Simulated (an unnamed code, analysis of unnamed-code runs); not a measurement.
# Li_i (4-fold void) in Li2ZnCl4 (Fd-3m), charge −1

One charge state (−1) of a self-interstitial in Li2ZnCl4 (Fd-3m), run in a cell of 56 host atoms with 1 Li put in.

Method: plane-wave PAW DFT, PBEsol; relaxation and single points of a defect supercell at fixed charge in a uniform background, in the unnamed code.

## 1. Starting point

The cell holds 57 atoms: 17 Li, 8 Zn and 32 Cl. Cell: a = 10.232 Å, b = 10.232 Å, c = 10.232 Å, α = 90.0°, β = 90.0°, γ = 90.0°. It derives from Li2ZnCl4 (space group Fd-3m). Nearest the centre at fractional (0.125, 0.409, 0.341): Li57 at 0.00 Å, Zn21 at 2.27 Å, Zn18 at 2.27 Å, Cl49 at 2.27 Å, Cl46 at 2.27 Å, Cl31 at 2.64 Å, Cl33 at 2.64 Å, Cl41 at 2.96 Å. The cell carries charge −1.

The host's dielectric constants go in as inputs: 3.24 for the electrons alone, 8.04 with the ions, from a response run on this crystal (DFPT, PBEsol) at that run's own cell.

The cell's shortest repeat is 10.2 Å.

Spin is on, and the cell's moment is fixed at 2 μB.

## 2. Geometry, PBEsol

Each atom starts 0.05 Å or so off its site in a random direction: a symmetric start keeps its symmetry, and would miss off-centre moves and Jahn–Teller distortions. Forces are taken at the zone centre alone. The cell holds 1 electron more than the neutral one, with a uniform background that keeps it neutral on the whole. The moment is locked at 2 μB to get this spin state; other moments, where tried, are runs of their own.

qm1_M2.relax_smeared/input.yaml

```yaml
crystal:
  lattice:
    - [10.23227833, 0.0, 0.0]
    - [0.0, 10.23227833, 0.0]
    - [0.0, 0.0, 10.23227833]
  atoms:
    - { symbol: Li, position: [0.375, 0.375, 0.625] }
    - { symbol: Li, position: [0.375, 0.875, 0.125] }
    - { symbol: Li, position: [0.875, 0.375, 0.125] }
    - { symbol: Li, position: [0.875, 0.875, 0.625] }
    - { symbol: Li, position: [0.375, 0.125, 0.875] }
    - { symbol: Li, position: [0.375, 0.625, 0.375] }
    - { symbol: Li, position: [0.875, 0.125, 0.375] }
    - { symbol: Li, position: [0.875, 0.625, 0.875] }
    - { symbol: Li, position: [0.125, 0.125, 0.625] }
    - { symbol: Li, position: [0.125, 0.625, 0.125] }
    - { symbol: Li, position: [0.625, 0.125, 0.125] }
    - { symbol: Li, position: [0.625, 0.625, 0.625] }
    - { symbol: Li, position: [0.125, 0.375, 0.875] }
    - { symbol: Li, position: [0.125, 0.875, 0.375] }
    - { symbol: Li, position: [0.625, 0.375, 0.375] }
    - { symbol: Li, position: [0.625, 0.875, 0.875] }
    - { symbol: Zn, position: [0.0, 0.0, 0.0] }
    - { symbol: Zn, position: [0.0, 0.5, 0.5] }
    - { symbol: Zn, position: [0.5, 0.0, 0.5] }
    - { symbol: Zn, position: [0.5, 0.5, 0.0] }
    - { symbol: Zn, position: [0.25, 0.25, 0.25] }
    - { symbol: Zn, position: [0.25, 0.75, 0.75] }
    - { symbol: Zn, position: [0.75, 0.25, 0.75] }
    - { symbol: Zn, position: [0.75, 0.75, 0.25] }
    - { symbol: Cl, position: [0.37837204, 0.12162796, 0.12162796] }
    - { symbol: Cl, position: [0.37837204, 0.62162796, 0.62162796] }
    - { symbol: Cl, position: [0.87837204, 0.12162796, 0.62162796] }
    - { symbol: Cl, position: [0.87837204, 0.62162796, 0.12162796] }
    - { symbol: Cl, position: [0.37162796, 0.37162796, 0.87162796] }
    - { symbol: Cl, position: [0.37162796, 0.87162796, 0.37162796] }
    - { symbol: Cl, position: [0.87162796, 0.37162796, 0.37162796] }
    - { symbol: Cl, position: [0.87162796, 0.87162796, 0.87162796] }
    - { symbol: Cl, position: [0.37837204, 0.37837204, 0.37837204] }
    - { symbol: Cl, position: [0.37837204, 0.87837204, 0.87837204] }
    - { symbol: Cl, position: [0.87837204, 0.37837204, 0.87837204] }
    - { symbol: Cl, position: [0.87837204, 0.87837204, 0.37837204] }
    - { symbol: Cl, position: [0.37162796, 0.12837204, 0.62837204] }
    - { symbol: Cl, position: [0.37162796, 0.62837204, 0.12837204] }
    - { symbol: Cl, position: [0.87162796, 0.12837204, 0.12837204] }
    - { symbol: Cl, position: [0.87162796, 0.62837204, 0.62837204] }
    - { symbol: Cl, position: [0.12837204, 0.37162796, 0.62837204] }
    - { symbol: Cl, position: [0.12837204, 0.87162796, 0.12837204] }
    - { symbol: Cl, position: [0.62837204, 0.37162796, 0.12837204] }
    - { symbol: Cl, position: [0.62837204, 0.87162796, 0.62837204] }
    - { symbol: Cl, position: [0.12837204, 0.12837204, 0.87162796] }
    - { symbol: Cl, position: [0.12837204, 0.62837204, 0.37162796] }
    - { symbol: Cl, position: [0.62837204, 0.12837204, 0.37162796] }
    - { symbol: Cl, position: [0.62837204, 0.62837204, 0.87162796] }
    - { symbol: Cl, position: [0.12162796, 0.37837204, 0.12162796] }
    - { symbol: Cl, position: [0.12162796, 0.87837204, 0.62162796] }
    - { symbol: Cl, position: [0.62162796, 0.37837204, 0.62162796] }
    - { symbol: Cl, position: [0.62162796, 0.87837204, 0.12162796] }
    - { symbol: Cl, position: [0.12162796, 0.12162796, 0.37837204] }
    - { symbol: Cl, position: [0.12162796, 0.62162796, 0.87837204] }
    - { symbol: Cl, position: [0.62162796, 0.12162796, 0.87837204] }
    - { symbol: Cl, position: [0.62162796, 0.62162796, 0.37837204] }
    - { symbol: Li, position: [0.125, 0.408707, 0.341293] }
  host:
    repeats: [1, 1, 1]
    atoms:
      - { symbol: Li, position: [0.375, 0.375, 0.625] }
      - { symbol: Li, position: [0.375, 0.875, 0.125] }
      # ... 54 more atoms of the perfect host
total_charge: -1
basis:
  ecutwfc: 420
  xc_grid: 2
hamiltonian:
  xc: pbesol
  pseudopotentials: { kind: paw, paw: { folder: soft_1 }, xc_functional: pbe }
kpoints:
  mp_grid: { grid: [1, 1, 1] }
magnetization:
  spin_polarized: true
  initial_magnetization: 2
  spin_locking: { lock_magnetization: hard }
scf:
  occupations: { method: fermi_dirac, width: 0.01 }
  max_iter: 60
output:
  forces: true
  charged_corrections:
    epsilon: 3.24
    static_epsilon: 8.04
    defect_position: [0.125, 0.408707, 0.341293]
relax:
  f_tol: 0.01
  max_steps: 80
  random_displacement: { amplitude: 0.05, seed: 6033 }
checkpoint:
  write: "../qm1_M2.relax_smeared.run"
  compress: false
  write_wavefunctions: true
  write_every: 100000
```

Started as:

```sh
$ dft run input.yaml --threads 4 --pin off --max-ram 7536MiB --backend cpu --events-out ev --progress --plain --runs-dir out
```

Numbers of over 12 decimals in the logs are rounded to 6 here.

The program printed:

```text
[... repeated set-up lines and file paths are left out, and long positions are rounded to six places ...]
Engine: dft, aarch64-unknown-linux-gnu
Pseudopotentials: kind: paw
Pseudopotential: Li, paw, valence charge 3, recommended cutoff 420 eV (normal), soft_1/Li.paw
Pseudopotential: Zn, paw, valence charge 12, recommended cutoff 420 eV (normal), soft_1/Zn.paw
Pseudopotential: Cl, paw, valence charge 7, recommended cutoff 420 eV (normal), soft_1/Cl.paw
Functional definition: PBEsol
  exchange = pbesol_x
  correlation = pbesol_c
Crystal: 57 atoms, lattice volume = 1071.315 Å³
Basis set: ecut = 420 eV, 20863 PW (Γ), exchange–correlation on 144×144×144 points (8 copies of the dense FFT grid, shifted against one another)
Bands: 244, of which v1, the nominal top of the filled ones, is band 186 counted from 1 (185 counted from 0)
Symmetry: 1 space group operations
k-points: 1
Non-local potential: Li, projectors of the file, l = 0: 3, l = 1: 2, l = 2: 1
Non-local potential: Zn, projectors of the file, l = 0: 2, l = 1: 2, l = 2: 3, l = 3: 1
Non-local potential: Cl, projectors of the file, l = 0: 2, l = 1: 2, l = 2: 1
PAW form: soft (Blöchl's): semilocal exchange-correlation on the pseudo side does not see the compensation charge
PAW frozen core: Zn, regenerated for the run's functional, and the local potential with it (the file was generated under x = pbe(κ = 0.804, μ = 0.219515), c = pbe(β = 0.066725))
PAW frozen core: Cl, regenerated for the run's functional, and the local potential with it (the file was generated under x = pbe(κ = 0.804, μ = 0.219515), c = pbe(β = 0.066725))
PAW one-centre angular grid: Li, 110 points (default); XC on 64 Gauss nodes
PAW one-centre angular grid: Zn, 590 points (default); XC on 64 Gauss nodes
PAW one-centre angular grid: Cl, 110 points (default); XC on 64 Gauss nodes
Initial density: superposition of atomic densities (chi_scale 0.1, normalization cell, long waves kept (reshape's long-wave potential 0.21 eV rms))
Starting moments: Σ|m| = 2 μB on 57 of 57 sites
Initial wavefunctions: pseudopotential atomic-orbital guess
Functional: x = pbesol(κ = 0.804, μ = 0.123457), c = pbesol(β = 0.046)
SCF iter   1: F=—  HF=-63738.341523 eV  |F-HF|=—  |Δ(HF+E_count)|=         —  Δρ=4.13e-2 (↑3.88e-2 ↓4.13e-2)  dr2=4.84e1  dr2_m=9.29e-2  M=2.000 μB ∫|m|=2.007 μB  β_m=0.30  ethr=3.10e-3  ⟨swp⟩=9.0  Hψ=2820  notcnv=0  defer=74
preconditioner: auto → Resta (q_TF=auto, 2.287 Å⁻¹)  ε∞=3.4  [insulator: Δε(μ)=1.280 eV  Ē_g=13.527 eV  σ=0.010 eV  W_gap=1.00  n_scr=202 (ndim 8)  ℏωp=20.9 eV  f_vac=0.000  D(μ)=0.00/eV (n_scr^D=0)  ε∞_Penn≈3.4]
spin=Collinear: Resta preconditioning applied to the charge; magnetization (m = ρ↑ − ρ↓) channel mixes plain (no charge-response kernel on spin).
SCF iter   2: F=—  HF=-63725.347408 eV  |F-HF|=—  |Δ(HF+E_count)|=    1.30e1  Δρ=1.90e-2 (↑1.69e-2 ↓1.90e-2)  dr2=1.17e1  dr2_m=4.07e-2  M=2.000 μB ∫|m|=2.015 μB  β_m=0.41  ethr=3.10e-3  ⟨swp⟩=3.0  Hψ=856  notcnv=0  defer=106
SCF iter   3: F=—  HF=-63721.616767 eV  |F-HF|=—  |Δ(HF+E_count)|=    3.73e0  Δρ=5.09e-3 (↑4.02e-3 ↓5.09e-3)  dr2=1.08e0  dr2_m=9.37e-3  M=2.000 μB ∫|m|=2.057 μB  β_m=0.53  ethr=3.10e-3  ⟨swp⟩=3.0  Hψ=675  notcnv=0  defer=106
SCF iter   4: F=—  HF=-63721.525767 eV  |F-HF|=—  |Δ(HF+E_count)|=   9.10e-2  Δρ=2.08e-3 (↑2.08e-3 ↓1.92e-3)  dr2=1.58e-1  dr2_m=1.21e-3  M=2.000 μB ∫|m|=2.101 μB  β_m=0.77  ethr=2.90e-4  ⟨swp⟩=4.0  Hψ=872  notcnv=0  defer=102
SCF iter   5: F=—  HF=-63721.635443 eV  |F-HF|=—  |Δ(HF+E_count)|=   1.10e-1  Δρ=8.72e-4 (↑8.72e-4 ↓8.56e-4)  dr2=2.17e-2  dr2_m=5.44e-5  M=2.000 μB ∫|m|=2.134 μB  β_m=0.74  ethr=4.24e-5  ⟨swp⟩=3.0  Hψ=688  notcnv=0  defer=102
SCF iter   6: F=—  HF=-63721.632842 eV  |F-HF|=—  |Δ(HF+E_count)|=   2.60e-3  Δρ=4.57e-4 (↑4.57e-4 ↓4.32e-4)  dr2=5.39e-3  dr2_m=1.13e-5  M=2.000 μB ∫|m|=2.137 μB  β_m=0.61  ethr=5.84e-6  ⟨swp⟩=3.0  Hψ=680  notcnv=0  defer=102
SCF iter   7: F=—  HF=-63721.631169 eV  |F-HF|=—  |Δ(HF+E_count)|=   1.67e-3  Δρ=1.11e-4 (↑1.11e-4 ↓1.06e-4)  dr2=3.83e-4  dr2_m=5.55e-7  M=2.000 μB ∫|m|=2.138 μB  β_m=0.80  ethr=1.45e-6  ⟨swp⟩=2.0  Hψ=755  notcnv=0  defer=102
SCF iter   8: F=—  HF=-63721.632749 eV  |F-HF|=—  |Δ(HF+E_count)|=   1.58e-3  Δρ=3.90e-5 (↑3.90e-5 ↓3.79e-5)  dr2=5.66e-5  dr2_m=3.66e-8  M=2.000 μB ∫|m|=2.139 μB  β_m=0.86  ethr=1.03e-7  ⟨swp⟩=2.0  Hψ=673  notcnv=0  defer=102
SCF iter   9: F=—  HF=-63721.632799 eV  |F-HF|=—  |Δ(HF+E_count)|=   5.06e-5  Δρ=1.70e-5 (↑1.70e-5 ↓1.65e-5)  dr2=7.34e-6  dr2_m=1.73e-8  M=2.000 μB ∫|m|=2.139 μB  β_m=0.77  ethr=1.52e-8  ⟨swp⟩=2.0  Hψ=660  notcnv=0  defer=102
SCF iter  10: F=-63721.632798 eV  HF=-63721.632799 eV  |F-HF|=1.30e-6  |Δ(HF+E_count)|=   1.42e-8  Δρ=8.03e-6 (↑8.01e-6 ↓8.03e-6)  dr2=1.64e-6  dr2_m=3.82e-9  M=2.000 μB ∫|m|=2.139 μB  ethr=6.72e-10  ⟨swp⟩=5.0  Hψ=1484  notcnv=0
SCF 1 converged in 10 iterations: F = -63721.632798 eV  dr2 = 1.64e-6
  greatest PAW one-centre occupation: 1.000 electrons in one spin orbital (limit 2), on the Li atom at site 56 (counted from 0), in its partial waves of l = 0
relax step   1: F+E_penalty+E_count = -63721.63279784 eV  Δ(F+E_penalty+E_count) = +0.000e0 eV  max|allowed force component| = 1.548e0 eV/Å  Δτ_max = 0.0000 Å  (10 SCF iters, dr2 threshold 2.50e-6 eV, accepted)
[... the SCF cycles and remarks between the steps are left out from here to the last step ...]
relax step   2: F+E_penalty+E_count = -63722.37224081 eV  Δ(F+E_penalty+E_count) = -7.394e-1 eV  max|allowed force component| = 8.858e-1 eV/Å  Δτ_max = 0.1502 Å  (6 SCF iters, dr2 threshold 1.00e-4 eV, accepted)
relax step   3: F+E_penalty+E_count = -63722.68023108 eV  Δ(F+E_penalty+E_count) = -3.080e-1 eV  max|allowed force component| = 1.320e-1 eV/Å  Δτ_max = 0.1944 Å  (6 SCF iters, dr2 threshold 4.90e-5 eV, accepted)
relax step   4: F+E_penalty+E_count = -63722.72504616 eV  Δ(F+E_penalty+E_count) = -4.482e-2 eV  max|allowed force component| = 3.195e-2 eV/Å  Δτ_max = 0.2000 Å  (8 SCF iters, dr2 threshold 1.09e-6 eV, accepted)
relax step   5: F+E_penalty+E_count = -63722.72949092 eV  Δ(F+E_penalty+E_count) = -4.445e-3 eV  max|allowed force component| = 1.286e-2 eV/Å  Δτ_max = 0.0842 Å  (8 SCF iters, accepted)
relax step   6: F+E_penalty+E_count = -63722.73033783 eV  Δ(F+E_penalty+E_count) = -8.469e-4 eV  max|allowed force component| = 3.326e-2 eV/Å  Δτ_max = 0.0231 Å  (9 SCF iters, accepted)
relax step   7: F+E_penalty+E_count = -63722.73112390 eV  Δ(F+E_penalty+E_count) = -7.861e-4 eV  max|allowed force component| = 3.397e-3 eV/Å  Δτ_max = 0.0074 Å  (7 SCF iters, dr2 threshold 1.79e-7 eV, accepted)
iter 1 solved again at ethr=2.60e-12 eV; its pass at ethr=3.10e-3 eV (dr2=9.68e-9 eV) is discarded
SCF iter   1: F=—  HF=-63722.731124 eV  |F-HF|=—  |Δ(HF+E_count)|=         —  Δρ=5.59e-7 (↑5.31e-7 ↓5.59e-7)  dr2=9.40e-9  dr2_m=3.84e-11  M=2.000 μB ∫|m|=2.132 μB  β_m=0.30  ethr=2.60e-12  ⟨swp⟩=1.0  Hψ=1358  notcnv=0  defer=102
SCF iter   2: F=-63722.731124 eV  HF=-63722.731124 eV  |F-HF|=4.73e-10  |Δ(HF+E_count)|=   1.50e-9  Δρ=2.65e-7 (↑2.46e-7 ↓2.65e-7)  dr2=2.95e-9  dr2_m=2.26e-11  M=2.000 μB ∫|m|=2.132 μB  ethr=2.53e-12  ⟨swp⟩=3.0  Hψ=870  notcnv=0
SCF 8 converged in 2 iterations: F = -63722.731124 eV  dr2 = 2.95e-9
relax step   8: F+E_penalty+E_count = -63722.73112390 eV  Δ(F+E_penalty+E_count) = -5.261e-9 eV  max|allowed force component| = 3.396e-3 eV/Å  Δτ_max = 0.0000 Å  (2 SCF iters, accepted)
NSCF: frozen V_eff on 1 k-points
the band table was solved once a step of the walk had ended and its energy, with any forces and stress, was formed, with the checks that follow a solve (2575 applications of the Hamiltonian). They found nothing against the state; [...]
SCF converged after 2 iterations
Magnetization: 2.0000 μB (187.0000 up, 185.0000 down)
Absolute magnetization: 2.1570 μB (∫|ρ↑−ρ↓|, with the PAW one-centre terms)
Spin contamination: 0.0017 ħ² per cell (⟨S²⟩ above its minimum at these occupations)
Per-site moments (μB) at R_I (Å): [(0.00708495, 1.028205), (0.00386755, 1.007710), (0.00708377, 1.028191), [... 54 left out ...]
Free energy (F): -63722.731124 eV
Harris-Foulkes:  -63722.731124 eV  (|F-HF|=4.73e-10)
Internal energy: -63722.731124 eV  (E = F + TS)
E sigma→0 (E₀):  -63722.731124 eV
Fermi energy:    6.218962 (↑ 6.817490, ↓ 4.245357) eV
--- Per-component energies (eV) ---
  E_band       = -2139.271519
  E_kinetic    = 6364.450995
  E_local      = -27936.598513  (includes V_loc(G=0)·N_el)
  E_nonlocal   = 7273.148094
  E_hartree    = 10127.948533
  E_xc         = -4190.663221
  E_vxc        = -4337.898398  (∫ρ·V_xc dr)
  E_paw        = -35810.010119  (= ΣΔE_a)
  E_vpaw       = -3758.274884  (= ΣTr[D̂ρ^β])
  E_aug_tail   = 0.005915  (compensation charges beyond the density's cutoff)
  E_ewald      = -19559.901484
  E_core_change = 8.888677  (= ΣΔE_core)
  E_smearing   = -0.000000  (= −TS)
  E_closure    = 0.000000  (closes the sum)
  E_deformation_potential = -10.913734  (in the stress; not in F)
  Σ components = -63722.731124   (vs F -63722.731124, Δ=0.00e0)
--- Forces (eV/Å), atoms counted from 1 ---
  atom   1  Li    -0.00091896    -0.00005427    -0.00087026
  atom   2  Li     0.00113118     0.00088915    -0.00110887
  [... 7 atoms left out ...]
  atom  10  Li     0.00004787    -0.00107904     0.00106702
  [... 7 atoms left out ...]
  atom  18  Zn    -0.00332909     0.00339616     0.00288183
  [... 2 atoms left out ...]
  atom  21  Zn     0.00301666    -0.00283677    -0.00306329
  [... 9 atoms left out ...]
  atom  31  Cl     0.00053088     0.00033529     0.00038949
  [... 1 atom left out ...]
  atom  33  Cl    -0.00041624    -0.00018999    -0.00055322
  [... 7 atoms left out ...]
  atom  41  Cl    -0.00036866     0.00030981    -0.00029102
  [... 4 atoms left out ...]
  atom  46  Cl    -0.00035332    -0.00055759     0.00033626
  [... 2 atoms left out ...]
  atom  49  Cl     0.00040117    -0.00022914     0.00043061
  [... 3 atoms left out ...]
  atom  53  Cl     0.00028309     0.00044955    -0.00047068
  [... 3 atoms left out ...]
  atom  57  Li    -0.00004415    -0.00027024     0.00033439
  max |Σ_I F_I| component: 1.12e-6 eV/Å
--- Charged-cell corrections in eV (Makov–Payne, q = -1.000 e, ε = 8.040) ---
  F (periodic)     = -63722.731124  (uncorrected; the corrections below are reported, never added to it)
  E_corr1          = +0.248312  (monopole, q²α_M/2εL)
  F Makov-Payne    = -63722.482812  (F + E_corr1; no measured alignment; for a localised charge, not one spread in a band: unchecked)
  no potential alignment in this run, which stands beside a crystal: run the host's input off dft write-host-input, and read the two finished runs by dft place-levels (neither reads a slab, a wire or a sheet, whose cell leaves a vacuum)
--- Band table (eV) ---
  k-point 0 ↑: bands = ["-41.1101", "-40.6121", "-40.6120", "-40.6120", [... 236 left out ...] "11.9682", "12.1054", "12.1054", "12.1409"]
  k-point 0 ↓: bands = ["-41.1029", "-40.6079", "-40.6078", "-40.6078", [... 236 left out ...] "12.0026", "12.1382", "12.1382", "12.2000"]
--- Relaxed structure (8 steps of the walk, 8 accepted, 0 SCFs on fresh bases) ---
  F+E_penalty+E_count = -63722.73112390 eV   max|allowed force component| = 3.396e-3 eV/Å
  atoms:
    - { symbol: Li, position: [0.378427, 0.375545, 0.627481] }
    - { symbol: Li, position: [0.379862, 0.865301, 0.121057] }
    [... 7 atoms left out ...]
    - { symbol: Li, position: [0.125918, 0.628066, 0.122473] }
    [... 7 atoms left out ...]
    - { symbol: Zn, position: [-0.020402, 0.521845, 0.521367] }
    [... 2 atoms left out ...]
    - { symbol: Zn, position: [0.272267, 0.229159, 0.228678] }
    [... 9 atoms left out ...]
    - { symbol: Cl, position: [0.875443, 0.371074, 0.370508] }
    [... 1 atom left out ...]
    - { symbol: Cl, position: [0.376401, 0.380040, 0.379488] }
    [... 7 atoms left out ...]
    - { symbol: Cl, position: [0.130418, 0.371055, 0.625467] }
    [... 4 atoms left out ...]
    - { symbol: Cl, position: [0.130390, 0.626031, 0.370517] }
    [... 2 atoms left out ...]
    - { symbol: Cl, position: [0.121438, 0.380030, 0.124506] }
    [... 3 atoms left out ...]
    - { symbol: Cl, position: [0.121413, 0.125063, 0.379501] }
    [... 3 atoms left out ...]
    - { symbol: Li, position: [0.125930, 0.375650, 0.374860] }
```

Wall time 77 s (4 threads of Arm Neoverse V2, shared host); peak memory 1.7 GiB.

Step by step:

| step | energy less that of the first step (eV) | largest force component (eV/Å) |
| --- | --- | --- |
| 1 | 0.0000 | 1.5476 |
| 2 | -0.7394 | 0.8858 |
| 3 | -1.0474 | 0.1320 |
| 4 | -1.0922 | 0.0319 |
| 5 | -1.0967 | 0.0129 |
| 6 | -1.0975 | 0.0333 |
| 7 | -1.0983 | 0.0034 |
| 8 | -1.0983 | 0.0034 |

The atoms that moved most (Å, from the sites as typed, ahead of the random displacement, the mean shift of all atoms taken out):

| atom | dx | dy | dz | length |
| --- | --- | --- | --- | --- |
| Li57 | 0.000 | -0.338 | 0.338 | 0.478 |
| Zn21 | 0.218 | -0.213 | -0.224 | 0.378 |
| Zn18 | -0.218 | 0.224 | 0.213 | 0.378 |
| Cl25 | 0.201 | -0.195 | -0.207 | 0.348 |
| Cl40 | -0.201 | 0.207 | 0.195 | 0.348 |
| Li5 | 0.040 | -0.034 | -0.111 | 0.123 |
| Li4 | -0.040 | 0.111 | 0.034 | 0.123 |
| Li12 | -0.105 | 0.046 | 0.034 | 0.120 |

The largest force component ends at 0.0034 eV/Å, within the tolerance of 0.01 eV/Å. The energy fell by 1.10 eV, counted from the randomly displaced start.

Neighbours of Li57 at the end:

| atom | distance (Å) |
| --- | --- |
| Cl49 | 2.562 |
| Cl46 | 2.563 |
| Cl33 | 2.564 |
| Cl31 | 2.564 |
| Cl53 | 2.565 |
| Cl41 | 2.565 |
| Zn21 | 2.594 |
| Zn18 | 2.594 |

(Part 1 of 2 ends here.)

[Logs are printed without paths, hosts, clocks, repeated set-up lines and the standing remarks that a program may print on its own settings, such as how far it seeks lower states.]

[Hosts, paths, dates, database ids (printed as entryN), source tags and the programs' standing remarks are cut or masked in the printed files.]

[A defect's name tells the site on which it was built; relaxed atoms can leave that site.]

[For some hosts the program warned that the k-mesh of the response run may be too coarse for force constants and the static dielectric constant; such warnings are not shown here.]
